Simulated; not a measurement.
## V_F (0) in a 64-atom cell of LiTaF6 (R-3)

How does the lattice of LiTaF6 (R-3) respond to V_F at charge 0, and which states lie at the filling edge? The model is a cell of 64 host atoms with 1 F taken out.

Program: an electronic-structure code. Level of theory: plane-wave PAW DFT, LDA, r2SCAN and PBEsol; relaxation and single points of a defect supercell. Results are calculated unless marked as measured.

**1. Starting point**

The cell holds 63 atoms: 8 Li, 8 Ta and 47 F. Its edges and angles: a = 10.633 Å, b = 10.633 Å, c = 10.633 Å, α = 56.4°, β = 56.4°, γ = 56.4°. It derives from LiTaF6 (space group R-3). Nearest the centre at fractional (0.376, 0.565, 0.681): Ta57 at 1.89 Å, Li25 at 1.95 Å, F55 at 2.68 Å, F45 at 2.68 Å, F19 at 2.68 Å, F13 at 2.68 Å, F31 at 2.74 Å, F30 at 2.74 Å.

As a file:

```xyz
63
Lattice="5.0267 2.9022 8.9092 -5.0267 2.9022 8.9092 0.0000 -5.8043 8.9092" Properties=species:S:1:pos:R:3 pbc="T T T"
Li    0.0000    0.0000    6.6819
Ta    0.0000    0.0000    0.0000
F     0.9809   -1.2412    7.8146
F    -1.5653   -0.2289    7.8146
F     0.5844    1.4701    7.8146
F    -0.9809    1.2412    5.5492
F     1.5653    0.2289    5.5492
F    -0.5844   -1.4701    5.5492
Li    0.0000   -2.9022   11.1365
Ta    0.0000   -2.9022    4.4546
F     0.9809   -4.1433   12.2692
F    -1.5653   -3.1311   12.2692
F     0.5844   -1.4321   12.2692
F    -0.9809   -1.6610   10.0038
F     1.5653   -2.6733   10.0038
F    -0.5844   -4.3722   10.0038
Li   -2.5134    1.4511   11.1365
Ta   -2.5134    1.4511    4.4546
F    -1.5325    0.2099   12.2692
F    -4.0787    1.2222   12.2692
F    -1.9289    2.9211   12.2692
F    -3.4942    2.6923   10.0038
F    -0.9480    1.6800   10.0038
F    -3.0978   -0.0190   10.0038
Li   -2.5134   -1.4511   15.5911
Ta   -2.5134   -1.4511    8.9092
F    -1.5325   -2.6923   16.7239
F    -4.0787   -1.6800   16.7239
F    -1.9289    0.0190   16.7239
F    -3.4942   -0.2099   14.4584
F    -3.0978   -2.9211   14.4584
Li    2.5134    1.4511   11.1365
Ta    2.5134    1.4511    4.4546
F     3.4942    0.2099   12.2692
F     0.9480    1.2222   12.2692
F     3.0978    2.9211   12.2692
F     1.5325    2.6923   10.0038
F     4.0787    1.6800   10.0038
F     1.9289   -0.0190   10.0038
Li    2.5134   -1.4511   15.5911
Ta    2.5134   -1.4511    8.9092
F     3.4942   -2.6923   16.7239
F     0.9480   -1.6800   16.7239
F     3.0978    0.0190   16.7239
F     1.5325   -0.2099   14.4584
F     4.0787   -1.2222   14.4584
F     1.9289   -2.9211   14.4584
Li    0.0000    2.9022   15.5911
Ta    0.0000    2.9022    8.9092
F     0.9809    1.6610   16.7239
F    -1.5653    2.6733   16.7239
F     0.5844    4.3722   16.7239
F    -0.9809    4.1433   14.4584
F     1.5653    3.1311   14.4584
F    -0.5844    1.4321   14.4584
Li    0.0000    0.0000   20.0457
Ta    0.0000    0.0000   13.3638
F     0.9809   -1.2412   21.1785
F    -1.5653   -0.2289   21.1785
F     0.5844    1.4701   21.1785
F    -0.9809    1.2412   18.9130
F     1.5653    0.2289   18.9130
F    -0.5844   -1.4701   18.9130
```

The host's dielectric constants go in as inputs: 2.33 for the electrons alone, (6.24, 6.24, 6.42) with the ions, computed on the host (DFPT, LDA).

The cell's shortest repeat is 10.1 Å.

Spin is on, and the cell's moment is fixed at 1 μB.

**2. Relaxing the atoms, LDA**

The atoms start from small random displacements. Forces are taken at the zone centre alone. The electron count is odd, so at least one spin is unpaired; this run locks the moment at 1 μB.

Contents of q0_M1.relax/input.yaml:

```yaml
crystal:
  lattice:
    - [2.5133515, 1.45108418, 4.45460925]
    - [-2.5133515, 1.45108418, 4.45460925]
    - [0.0, -2.90216831, 4.45460926]
  atoms:
    - { symbol: Li, position: [0.5, 0.5, 0.5] }
    - { symbol: Ta, position: [0.0, 0.0, 0.0] }
    - { symbol: F, position: [0.63733918, 0.24706807, 0.86987392] }
    - { symbol: F, position: [0.24706807, 0.86987392, 0.63733918] }
    - { symbol: F, position: [0.86987392, 0.63733918, 0.24706807] }
    - { symbol: F, position: [0.36266082, 0.75293193, 0.13012608] }
    - { symbol: F, position: [0.75293193, 0.13012608, 0.36266082] }
    - { symbol: F, position: [0.13012608, 0.36266082, 0.75293193] }
  supercell: [2, 2, 2]
  defects: [{ vacancy: 30 }]
basis:
  ecutwfc: 420
  xc_grid: 2
hamiltonian:
  xc: lda
kpoints:
  mp_grid: { grid: [1, 1, 1] }
magnetization:
  spin_polarized: true
  initial_magnetization: 1
  spin_locking: { lock_magnetization: hard }
scf:
  occupations: { method: fixed }
  max_iter: 60
output:
  forces: true
  charged_corrections: { epsilon: 2.33, static_epsilon: [6.24, 6.24, 6.42] }
relax:
  f_tol: 0.02
  max_steps: 80
  random_displacement: { seed: 5080 }
checkpoint:
  write: "../q0_M1.relax.run"
  compress: false
  write_wavefunctions: true
  write_every: 100000
```

The run is started by

```sh
> dft run input.yaml --threads 4 --pin off --max-ram 6594MiB --backend cpu --events-out ev --progress --plain --runs-dir out
```

Numbers of over 12 decimals in the logs are rounded to 6 here.

Log:

```text
[... repeated set-up lines and file paths are left out, and long positions are rounded to six places ...]
Engine: dft, aarch64-unknown-linux-gnu
Pseudopotentials: kind: paw
Pseudopotential: Li, paw, valence charge 3, recommended cutoff 420 eV (normal), Li.paw
Pseudopotential: Ta, paw, valence charge 13, recommended cutoff 420 eV (normal), Ta.paw
Pseudopotential: F, paw, valence charge 7, recommended cutoff 420 eV (normal), F.paw
Functional definition: SPW92
  exchange = slater_x
  correlation = pw_c
Crystal: 63 atoms, lattice volume = 779.824 Å³
Basis set: ecut = 420 eV, 15251 PW (Γ), exchange–correlation on 144×144×144 points (8 copies of the dense FFT grid, shifted against one another)
Bands: 292, of which v1, the nominal top of the filled ones, is band 229 counted from 1 (228 counted from 0)
Symmetry: 1 space group operations
k-points: 1
Non-local potential: Li, projectors of the file, l = 0: 3, l = 1: 2, l = 2: 1
Non-local potential: Ta, projectors of the file, l = 0: 3, l = 1: 2, l = 2: 2, l = 3: 1
Non-local potential: F, projectors of the file, l = 0: 2, l = 1: 2, l = 2: 1
PAW form: soft (Blöchl's): semilocal exchange-correlation on the pseudo side does not see the compensation charge
PAW frozen core: Ta, regenerated for the run's functional, and the local potential with it (the file was generated under x = pbe(κ = 0.804, μ = 0.219515), c = pbe(β = 0.066725))
PAW frozen core: F, regenerated for the run's functional, and the local potential with it (the file was generated under x = pbe(κ = 0.804, μ = 0.219515), c = pbe(β = 0.066725))
PAW one-centre angular grid: Li, 110 points (default); XC on 64 Gauss nodes
PAW one-centre angular grid: Ta, 590 points (default); XC on 64 Gauss nodes
PAW one-centre angular grid: F, 110 points (default); XC on 64 Gauss nodes
Initial density: superposition of atomic densities (chi_scale 0.1, normalization cell, long waves kept (reshape's long-wave potential 0.20 eV rms))
Starting moments: Σ|m| = 1 μB on 63 of 63 sites
Initial wavefunctions: pseudopotential atomic-orbital guess
Functional: x = slater, c = lda
SCF iter   1: F=—  HF=-116465.297406 eV  |F-HF|=—  |Δ(HF+E_count)|=         —  Δρ=4.26e-2 (↑4.26e-2 ↓3.93e-2)  dr2=6.76e1  dr2_m=3.54e-1  M=1.000 μB ∫|m|=1.092 μB  β_m=0.30  ethr=3.10e-3  ⟨swp⟩=5.0  Hψ=1722  notcnv=0  defer=118
preconditioner: auto → Resta (q_TF=auto, 2.496 Å⁻¹)  ε∞=4.0  [insulator: Δε(μ)=0.117 eV  Ē_g=15.002 eV  n_scr=192 (ndim 8)  ℏωp=25.8 eV  f_vac=0.068  ε∞_Penn≈4.0]
spin=Collinear: Resta preconditioning applied to the charge; magnetization (m = ρ↑ − ρ↓) channel mixes plain (no charge-response kernel on spin).
SCF iter   2: F=—  HF=-116452.465291 eV  |F-HF|=—  |Δ(HF+E_count)|=    1.28e1  Δρ=2.09e-2 (↑2.09e-2 ↓1.92e-2)  dr2=1.45e1  dr2_m=1.49e-1  M=1.000 μB ∫|m|=1.050 μB  β_m=0.40  ethr=3.10e-3  ⟨swp⟩=3.0  Hψ=1045  notcnv=0  defer=110
SCF iter   3: F=—  HF=-116448.951985 eV  |F-HF|=—  |Δ(HF+E_count)|=    3.51e0  Δρ=1.18e-2 (↑1.18e-2 ↓9.18e-3)  dr2=3.16e0  dr2_m=1.37e-1  M=1.000 μB ∫|m|=1.054 μB  β_m=0.50  ethr=3.10e-3  ⟨swp⟩=2.5  Hψ=1083  notcnv=0  defer=106
SCF iter   4: F=—  HF=-116448.226318 eV  |F-HF|=—  |Δ(HF+E_count)|=   7.26e-1  Δρ=5.12e-3 (↑5.12e-3 ↓3.48e-3)  dr2=7.09e-1  dr2_m=2.85e-2  M=1.000 μB ∫|m|=1.044 μB  β_m=0.63  ethr=6.91e-4  ⟨swp⟩=3.0  Hψ=1349  notcnv=0  defer=119
SCF iter   5: F=—  HF=-116448.019957 eV  |F-HF|=—  |Δ(HF+E_count)|=   2.06e-1  Δρ=1.47e-3 (↑1.47e-3 ↓1.42e-3)  dr2=1.04e-1  dr2_m=6.98e-4  M=1.000 μB ∫|m|=1.050 μB  β_m=0.69  ethr=1.55e-4  ⟨swp⟩=2.5  Hψ=1303  notcnv=0  defer=122
SCF iter   6: F=—  HF=-116448.015097 eV  |F-HF|=—  |Δ(HF+E_count)|=   4.86e-3  Δρ=9.65e-4 (↑9.65e-4 ↓8.99e-4)  dr2=2.28e-2  dr2_m=4.39e-4  M=1.000 μB ∫|m|=1.054 μB  β_m=0.70  ethr=2.27e-5  ⟨swp⟩=2.0  Hψ=864  notcnv=0  defer=123
SCF iter   7: F=—  HF=-116448.026407 eV  |F-HF|=—  |Δ(HF+E_count)|=   1.13e-2  Δρ=4.24e-4 (↑4.24e-4 ↓3.97e-4)  dr2=4.44e-3  dr2_m=1.48e-4  M=1.000 μB ∫|m|=1.052 μB  β_m=0.73  ethr=5.00e-6  ⟨swp⟩=2.0  Hψ=857  notcnv=0  defer=123
SCF iter   8: F=—  HF=-116448.032224 eV  |F-HF|=—  |Δ(HF+E_count)|=   5.82e-3  Δρ=1.24e-4 (↑1.24e-4 ↓9.31e-5)  dr2=3.42e-4  dr2_m=1.93e-5  M=1.000 μB ∫|m|=1.051 μB  β_m=0.86  ethr=9.71e-7  ⟨swp⟩=2.0  Hψ=996  notcnv=0  defer=121
SCF iter   9: F=—  HF=-116448.032371 eV  |F-HF|=—  |Δ(HF+E_count)|=   1.46e-4  Δρ=1.04e-4 (↑1.04e-4 ↓9.37e-5)  dr2=1.86e-4  dr2_m=3.19e-6  M=1.000 μB ∫|m|=1.051 μB  β_m=0.70  ethr=7.48e-8  ⟨swp⟩=2.0  Hψ=889  notcnv=0  defer=122
SCF iter  10: F=—  HF=-116448.032331 eV  |F-HF|=—  |Δ(HF+E_count)|=   3.90e-5  Δρ=2.43e-5 (↑2.43e-5 ↓1.84e-5)  dr2=8.83e-6  dr2_m=9.81e-7  M=1.000 μB ∫|m|=1.051 μB  β_m=0.77  ethr=2.19e-9  ⟨swp⟩=2.0  Hψ=1883  notcnv=0
SCF iter  11: F=—  HF=-116448.032335 eV  |F-HF|=—  |Δ(HF+E_count)|=   3.41e-6  Δρ=1.58e-5 (↑1.58e-5 ↓1.27e-5)  dr2=4.22e-6  dr2_m=2.07e-7  M=1.000 μB ∫|m|=1.051 μB  β_m=0.75  ethr=1.93e-9  ⟨swp⟩=3.5  Hψ=1493  notcnv=0
SCF iter  12: F=-116448.032335 eV  HF=-116448.032335 eV  |F-HF|=1.51e-7  |Δ(HF+E_count)|=   2.00e-7  Δρ=3.72e-6 (↑3.72e-6 ↓3.02e-6)  dr2=3.88e-7  dr2_m=8.49e-9  M=1.000 μB ∫|m|=1.051 μB  ethr=9.24e-10  ⟨swp⟩=3.0  Hψ=1364  notcnv=0
SCF 1 converged in 12 iterations: F = -116448.032335 eV  dr2 = 3.88e-7
  greatest PAW one-centre occupation: 1.000 electrons in one spin orbital (limit 2), on the Li atom at site 0 (counted from 0), in its partial waves of l = 0
relax step   1: F+E_penalty+E_count = -116448.03233453 eV  Δ(F+E_penalty+E_count) = +0.000e0 eV  max|allowed force component| = 3.716e0 eV/Å  Δτ_max = 0.0000 Å  (12 SCF iters, dr2 threshold 1.00e-5 eV, accepted)
[... the SCF cycles and remarks between the steps are left out from here to the last step ...]
relax step   2: F+E_penalty+E_count = -116449.56791676 eV  Δ(F+E_penalty+E_count) = -1.536e0 eV  max|allowed force component| = 1.213e0 eV/Å  Δτ_max = 0.0760 Å  (8 SCF iters, dr2 threshold 1.00e-4 eV, accepted)
relax step   3: F+E_penalty+E_count = -116449.78770687 eV  Δ(F+E_penalty+E_count) = -2.198e-1 eV  max|allowed force component| = 7.191e-1 eV/Å  Δτ_max = 0.1888 Å  (8 SCF iters, dr2 threshold 9.19e-5 eV, accepted)
relax step   4: F+E_penalty+E_count = -116449.99661878 eV  Δ(F+E_penalty+E_count) = -2.089e-1 eV  max|allowed force component| = 7.145e-1 eV/Å  Δτ_max = 0.1687 Å  (7 SCF iters, dr2 threshold 5.51e-5 eV, accepted)
relax step   5: F+E_penalty+E_count = -116450.10082072 eV  Δ(F+E_penalty+E_count) = -1.042e-1 eV  max|allowed force component| = 5.498e-1 eV/Å  Δτ_max = 0.1945 Å  (6 SCF iters, dr2 threshold 1.00e-4 eV, accepted)
relax step   6: F+E_penalty+E_count = -116450.14277828 eV  Δ(F+E_penalty+E_count) = -4.196e-2 eV  max|allowed force component| = 3.317e-1 eV/Å  Δτ_max = 0.0778 Å  (5 SCF iters, dr2 threshold 1.00e-4 eV, accepted)
relax step   7: F+E_penalty+E_count = -116450.13774066 eV  Δ(F+E_penalty+E_count) = +5.038e-3 eV  max|allowed force component| = 5.972e-1 eV/Å  Δτ_max = 0.2000 Å  (7 SCF iters, dr2 threshold 4.00e-5 eV, rejected (line search))
relax step   8: F+E_penalty+E_count = -116450.17917653 eV  Δ(F+E_penalty+E_count) = -3.640e-2 eV  max|allowed force component| = 2.002e-1 eV/Å  Δτ_max = 0.0970 Å  (9 SCF iters, accepted)
relax step   9: F+E_penalty+E_count = -116450.19295774 eV  Δ(F+E_penalty+E_count) = -1.378e-2 eV  max|allowed force component| = 1.533e-1 eV/Å  Δτ_max = 0.0965 Å  (7 SCF iters, dr2 threshold 1.46e-5 eV, accepted)
relax step  10: F+E_penalty+E_count = -116450.20102454 eV  Δ(F+E_penalty+E_count) = -8.067e-3 eV  max|allowed force component| = 1.070e-1 eV/Å  Δτ_max = 0.0311 Å  (6 SCF iters, dr2 threshold 8.56e-6 eV, accepted)
relax step  11: F+E_penalty+E_count = -116450.20823268 eV  Δ(F+E_penalty+E_count) = -7.208e-3 eV  max|allowed force component| = 3.848e-2 eV/Å  Δτ_max = 0.0622 Å  (7 SCF iters, dr2 threshold 5.57e-6 eV, accepted)
relax step  12: F+E_penalty+E_count = -116450.20902767 eV  Δ(F+E_penalty+E_count) = -7.950e-4 eV  max|allowed force component| = 2.515e-2 eV/Å  Δτ_max = 0.0201 Å  (7 SCF iters, accepted)
SCF iter   1: F=—  HF=-116450.209953 eV  |F-HF|=—  |Δ(HF+E_count)|=         —  Δρ=1.81e-4 (↑1.81e-4 ↓1.64e-4)  dr2=3.64e-4  dr2_m=1.57e-5  M=1.000 μB ∫|m|=1.053 μB  β_m=0.30  ethr=1.08e-6  ⟨swp⟩=4.0  Hψ=1145  notcnv=0  defer=123
SCF iter   2: F=—  HF=-116450.209915 eV  |F-HF|=—  |Δ(HF+E_count)|=   3.85e-5  Δρ=1.23e-4 (↑1.23e-4 ↓1.12e-4)  dr2=1.57e-4  dr2_m=7.66e-6  M=1.000 μB ∫|m|=1.053 μB  β_m=0.57  ethr=7.96e-8  ⟨swp⟩=1.0  Hψ=612  notcnv=0  defer=82
SCF iter   3: F=—  HF=-116450.209888 eV  |F-HF|=—  |Δ(HF+E_count)|=   2.70e-5  Δρ=2.71e-5 (↑2.71e-5 ↓2.60e-5)  dr2=1.34e-5  dr2_m=2.23e-7  M=1.000 μB ∫|m|=1.053 μB  β_m=0.55  ethr=3.44e-8  ⟨swp⟩=2.0  Hψ=846  notcnv=0  defer=76
SCF iter   4: F=—  HF=-116450.209564 eV  |F-HF|=—  |Δ(HF+E_count)|=   3.23e-4  Δρ=6.64e-6 (↑6.64e-6 ↓6.14e-6)  dr2=1.22e-6  dr2_m=1.42e-8  M=1.000 μB ∫|m|=1.053 μB  β_m=0.72  ethr=2.93e-9  ⟨swp⟩=2.0  Hψ=893  notcnv=0  defer=76
SCF iter   5: F=—  HF=-116450.209564 eV  |F-HF|=—  |Δ(HF+E_count)|=   1.82e-7  Δρ=2.24e-6 (↑2.24e-6 ↓2.03e-6)  dr2=1.09e-7  dr2_m=2.02e-9  M=1.000 μB ∫|m|=1.053 μB  β_m=0.74  ethr=2.67e-10  ⟨swp⟩=2.0  Hψ=945  notcnv=0  defer=76
SCF iter   6: F=-116450.209564 eV  HF=-116450.209564 eV  |F-HF|=1.26e-8  |Δ(HF+E_count)|=   8.08e-9  Δρ=1.06e-6 (↑1.06e-6 ↓1.01e-6)  dr2=2.37e-8  dr2_m=2.20e-10  M=1.000 μB ∫|m|=1.053 μB  ethr=2.19e-11  ⟨swp⟩=3.0  Hψ=1438  notcnv=0
SCF 13 converged in 6 iterations: F = -116450.209564 eV  dr2 = 2.37e-8
relax step  13: F+E_penalty+E_count = -116450.20956405 eV  Δ(F+E_penalty+E_count) = -5.364e-4 eV  max|allowed force component| = 1.516e-2 eV/Å  Δτ_max = 0.0078 Å  (6 SCF iters, accepted)
NSCF: frozen V_eff on 1 k-points
the band table was solved once a step of the walk had ended and its energy, with any forces and stress, was formed, with the checks that follow a solve (2295 applications of the Hamiltonian). They found nothing against the state; [...]
SCF converged after 6 iterations
Stability checked in part: among states of this total moment the steps that led to this state did not find it unstable. No probe was made; neither looks for a lower state of another moment (fixed_total_moment; see scf.lower_state_search)
Magnetization: 1.0000 μB (229.0000 up, 228.0000 down)
Absolute magnetization: 1.0548 μB (∫|ρ↑−ρ↓|, with the PAW one-centre terms)
Spin contamination: 0.0009 ħ² per cell (⟨S²⟩ above its minimum at these occupations)
Per-site moments (μB) at R_I (Å): [(-1.5181455896629278e-6, 0.798064), (7.709986474248625e-5, 0.779477), (-3.4458444713982336e-5, 0.781304), [... 60 left out ...]
Free energy (F): -116450.209564 eV
Harris-Foulkes:  -116450.209564 eV  (|F-HF|=1.26e-8)
Internal energy: -116450.209564 eV  (E = F + TS)
E sigma→0 (E₀):  -116450.209564 eV
Fermi energy:    6.464075 (↑ 6.464075, ↓ 0.853523) eV
--- Per-component energies (eV) ---
  E_band       = -5209.857845
  E_kinetic    = 12704.261731
  E_local      = -40093.302814  (includes V_loc(G=0)·N_el)
  E_nonlocal   = 3458.671741
  E_hartree    = 14681.262692
  E_xc         = -5457.267169
  E_vxc        = -6451.763120  (∫ρ·V_xc dr)
  E_paw        = -74156.820316  (= ΣΔE_a)
  E_vpaw       = -4190.349304  (= ΣTr[D̂ρ^β])
  E_aug_tail   = 0.096175  (compensation charges beyond the density's cutoff)
  E_ewald      = -27594.505657
  E_core_change = 7.394053  (= ΣΔE_core)
  E_smearing   = -0.000000  (= −TS)
  E_closure    = -0.000000  (closes the sum)
  Σ components = -116450.209564   (vs F -116450.209564, Δ=0.00e0)
--- Forces (eV/Å), atoms counted from 1 ---
  atom   1  Li    -0.00000398    -0.00001906     0.00111475
  atom   2  Ta    -0.00578190     0.01515506     0.00410059
  [... 10 atoms left out ...]
  atom  13  F      0.00161360    -0.00285665    -0.00132230
  [... 5 atoms left out ...]
  atom  19  F      0.00114868     0.00125075     0.00174071
  [... 5 atoms left out ...]
  atom  25  Li    -0.00030644    -0.00119730    -0.00024261
  [... 1 atom left out ...]
  atom  27  F      0.00122776    -0.00022680     0.00245675
  [... 1 atom left out ...]
  atom  29  F      0.00082489    -0.00054775    -0.00037896
  atom  30  F     -0.00495790     0.00016102    -0.00251350
  atom  31  F      0.00138648     0.00026809    -0.00108644
  [... 13 atoms left out ...]
  atom  45  F     -0.00315592    -0.00429987    -0.00002618
  [... 9 atoms left out ...]
  atom  55  F     -0.00740956     0.00822589    -0.00125087
  [... 1 atom left out ...]
  atom  57  Ta     0.00564566    -0.00791402     0.00271888
  [... 6 atoms left out ...]
  max |Σ_I F_I| component: 2.33e-5 eV/Å
--- Band table (eV) ---
  k-point 0 ↑: bands = ["-65.3354", "-65.3122", "-65.3100", "-65.2923", [... 284 left out ...] "14.6084", "14.7117", "14.7323", "14.8195"]
  k-point 0 ↓: bands = ["-65.3353", "-65.3106", "-65.2955", "-65.2846", [... 284 left out ...] "14.6260", "14.7273", "14.7515", "14.8401"]
--- Relaxed structure (13 steps of the walk, 12 accepted, 0 SCFs on fresh bases) ---
  F+E_penalty+E_count = -116450.20956405 eV   max|allowed force component| = 1.516e-2 eV/Å
  atoms:
    - { symbol: Li, position: [0.249861, 0.248267, 0.251181] }
    - { symbol: Ta, position: [0.000845, 0.002642, 0.001995] }
    [... 10 atoms left out ...]
    - { symbol: F, position: [0.455275, 0.311242, 0.619700] }
    [... 5 atoms left out ...]
    - { symbol: F, position: [0.331924, 0.630578, 0.425421] }
    [... 5 atoms left out ...]
    - { symbol: Li, position: [0.235293, 0.767724, 0.752478] }
    [... 1 atom left out ...]
    - { symbol: F, position: [0.323257, 0.617902, 0.921168] }
    [... 1 atom left out ...]
    - { symbol: F, position: [0.429973, 0.815587, 0.624918] }
    - { symbol: F, position: [0.176642, 0.875157, 0.567752] }
    - { symbol: F, position: [0.069485, 0.678121, 0.874702] }
    [... 13 atoms left out ...]
    - { symbol: F, position: [0.673104, 0.384275, 0.580465] }
    [... 9 atoms left out ...]
    - { symbol: F, position: [0.563111, 0.679094, 0.396176] }
    [... 1 atom left out ...]
    - { symbol: Ta, position: [0.528515, 0.489146, 0.472335] }
    [... 6 atoms left out ...]
```

The job ended after 97 s (4 threads of Arm Neoverse V2, shared host; peak memory 1.6 GiB; 6.3 min of CPU time).

Relaxation path:

```tsv
step	energy less that of the first step (eV)	largest force component (eV/Å)
1	0.0000	3.7164
2	-1.5356	1.2128
3	-1.7554	0.7191
4	-1.9643	0.7145
5	-2.0685	0.5498
6	-2.1104	0.3317
7	-2.1054	0.5972
8	-2.1468	0.2002
9	-2.1606	0.1533
10	-2.1687	0.1070
11	-2.1759	0.0385
12	-2.1767	0.0251
13	-2.1772	0.0152
```

Relaxation step 7 was tried and not accepted.

The atoms that moved most (Å, from the sites as typed, ahead of the random displacement, the mean shift of all atoms taken out):

```tsv
atom	dx	dy	dz	length
F35	-0.199	0.021	-0.473	0.513
Ta57	0.194	0.208	-0.085	0.297
F55	-0.002	-0.130	0.143	0.194
F45	-0.084	-0.095	0.138	0.187
Li25	-0.167	-0.010	0.054	0.175
F13	0.136	0.056	0.085	0.170
F27	0.048	0.073	-0.127	0.154
F19	0.028	0.110	0.101	0.152
```

The largest force component ends at 0.0152 eV/Å, within the tolerance of 0.02 eV/Å. The energy fell by 2.18 eV, counted from the randomly displaced start.

The atoms nearest to the centre after the run:

```tsv
atom	distance (Å)
Li25	2.107
Ta57	2.184
F55	2.558
F45	2.574
F27	2.603
F19	2.660
F13	2.695
F31	2.701
F29	2.704
F30	2.744
```

[end of part 1 of 3]

[Logs are printed without paths, hosts, clocks, repeated set-up lines and the standing remarks that a program may print on its own settings, such as how far it seeks lower states.]

[Hosts, paths, dates, database ids (printed as entryN), source tags and the programs' standing remarks are cut or masked in the printed files.]

[A defect's name tells the site on which it was built; relaxed atoms can leave that site.]

[For some hosts the program warned that the k-mesh of the response run may be too coarse for force constants and the static dielectric constant; such warnings are not shown here.]
